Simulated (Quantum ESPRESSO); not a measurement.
## Moments of BaVO3 from a parallel start

Aim: the moments that BaVO3 holds when they start parallel.

Calculated with Quantum ESPRESSO 7.5; LDA with U = 3.2 eV on V d (ortho-atomic projectors); plane waves with GBRV 1.5 LDA potentials, no spin-orbit coupling.

Report form: the programs' logs are mostly left out.

### Step 1. Set-up

Symmetry: Pm-3m, No. 221, cubic system. Conventional cell: a = 3.982 Å, b = 3.982 Å, c = 3.982 Å, α = 90.00°, β = 90.00°, γ = 90.00°. Nearest to Ba lie 12 O at 2.82 Å. Nearest to V lie 6 O at 1.99 Å. O has 2 V at 1.99 Å and 4 Ba at 2.82 Å nearest. Farther neighbours and most contacts between anions are not listed.

The cell comes from Materials Project 2023-11-01, a database of computed structures, and need not be the stable phase.

### Step 2. Start 1: ferro +

The signs are those of the starting moments on the seeded atoms, the atoms that are given a moment.

pw.in reads:

```
&CONTROL
  calculation = 'scf'
  prefix = 'pwscf'
  outdir = './tmp'
  pseudo_dir = './pseudo'
  disk_io = 'nowf'
/
&SYSTEM
  ibrav = 0
  nat = 5
  ntyp = 3
  ecutwfc = 40
  ecutrho = 280
  nbnd = 31
  occupations = 'smearing'
  smearing = 'fd'
  degauss = 0.00367493
  nspin = 2
  starting_magnetization(1) = 0
  starting_magnetization(2) = 0.1538
  starting_magnetization(3) = 0
/
&ELECTRONS
  conv_thr = 1d-08
  electron_maxstep = 150
  mixing_beta = 0.3
/
ATOMIC_SPECIES
Ba    137.3270 ba_lda_v1.uspp.F.UPF
V      50.9415 v_lda_v1.4.uspp.F.UPF
O      15.9990 o_lda_v1.2.uspp.F.UPF
CELL_PARAMETERS angstrom
   3.9824850000    0.0000000000    0.0000000000
   0.0000000000    3.9824850000    0.0000000000
   0.0000000000    0.0000000000    3.9824850000
ATOMIC_POSITIONS crystal
Ba      0.0000000000    0.0000000000    0.0000000000
V       0.5000000000    0.5000000000    0.5000000000
O       0.5000000000    0.0000000000    0.5000000000
O       0.0000000000    0.5000000000    0.5000000000
O       0.5000000000    0.5000000000    0.0000000000
K_POINTS automatic
6 6 6 0 0 0
HUBBARD {ortho-atomic}
U V-3d 3.2000
```

On the command line:

```sh
OMP_NUM_THREADS=1 mpirun -n 2 pw.x -nk 2 -in pw.in > pw.out
```

The job ended after 27 s (2 MPI ranks of Arm Neoverse V1, shared host; peak memory 0.39 GiB; 53 s of CPU time).

Spin moment in the atom's sphere by atom:

```csv
atom,spin moment in the atom's sphere (μB)
Ba1,-0.005
V2,0.997
O3,-0.089
O4,-0.089
O5,-0.089
```

Read from the output:

```
smearing term TS       : 0.02372 eV
magnetization          : 1 μB
absolute magnetization : 1.599 μB
final state            : ferromagnetic
```

### Step 3. Run 2, typed as no spin polarisation

Changes to pw.in since step 2:

```diff
@@ -13,3 +13,3 @@
   ecutrho = 280
-  nbnd = 31
+  nbnd = 30
   occupations = 'smearing'
@@ -17,6 +17,2 @@
   degauss = 0.00367493
-  nspin = 2
-  starting_magnetization(1) = 0
-  starting_magnetization(2) = 0.1538
-  starting_magnetization(3) = 0
 /
```

It took 14 s on 2 MPI ranks; peak memory 0.22 GiB.

This step gave:

```
smearing term TS : 0.01903 eV
final state      : non-magnetic (no spin polarisation)
```

### Step 4. What a mistake does

As a test, an input with a fault in it is run.

Changes to pw.in since step 3:

```diff
@@ -11,5 +11,6 @@
   ntyp = 3
+  input_dft = 'pbe96x'
   ecutwfc = 40
   ecutrho = 280
-  nbnd = 30
+  nbnd = 31
   occupations = 'smearing'
@@ -17,2 +18,6 @@
   degauss = 0.00367493
+  nspin = 2
+  starting_magnetization(1) = 0
+  starting_magnetization(2) = 0.1538
+  starting_magnetization(3) = 0
 /
@@ -20,3 +25,3 @@
   conv_thr = 1d-08
-  electron_maxstep = 150
+  electron_maxstep = 50
   mixing_beta = 0.3
```

Elapsed: 30 s, on 2 MPI ranks; peak memory 0.42 GiB; 60 s of CPU time.

Convergence was reached, yet the input spoils the result.

The fault in the input: a mistyped functional, which the program reads as gradient terms without local exchange and correlation.

The two runs compared:

```csv
quantity,this run,same start on sound input,difference
largest moment (μB),0,0.99740,-0.997
magnetization (μB),0,1,-1
absolute magnetization (μB),0,1.599,-1.60
```

One result that differs is the largest moment, 0 μB against 0.997 μB.

### Step 5. Ranking

An order is kept where moments of 0.15 μB or more survive with the typed signs; meshes match where a doubled cell samples the same k points as the first cell.

Orders:

```csv
start,final state,typed order kept,energy over the lowest (meV a seeded atom),largest site moment (μB),net moment (μB a cell of the first run),mesh matched,CPU time (s)
ferro +,ferromagnetic,yes,0,0.9974,1,yes,53.37
no spin polarisation,non-magnetic,-,248,0,0,yes,27.78
```

### Step 6. Occupations of the corrected shells in the lowest state

Occupations of the Hubbard shells:

```csv
block,type,shell,spin,electrons,occupation numbers
2,V,3d,up,2.286,0.315 0.315 0.552 0.552 0.552
2,V,3d,down,0.962,0.140 0.140 0.140 0.271 0.271
```

### Step 7. Summary of results

- state found: ferromagnetic (from ferro +)
- largest site moment: 0.997 μB
- state without moments (under the same U): 248 meV a seeded atom higher

**Reading.** Under a U the spinless run pays the Hubbard penalty of a partly filled shell, so its energy overstates what forming the moments gains. No opposed start was run, so this says nothing of the order that the crystal takes. The smearing term is large for its width, so states at the Fermi level are partly filled: at this level the cell is a metal or has a gap of a few widths at most. Degenerate orbitals of a corrected shell are partly filled. Whether a state of lower symmetry lies under this one was not tested; under a U it often does.

[Logs and program files are shortened in this print: banners, set-up blocks, solver, clock and traceback lines can be left out without a mark of their own.]

[Logs are printed without paths, hosts, clocks, repeated set-up lines and the standing remarks that a program may print on its own settings, such as how far it seeks lower states.]

[Hosts, paths, dates, database ids (printed as entryN), source tags and the programs' standing remarks are cut or masked in the printed files.]

[Where a cell is said to come from a database of computed structures, the database is the Materials Project.]
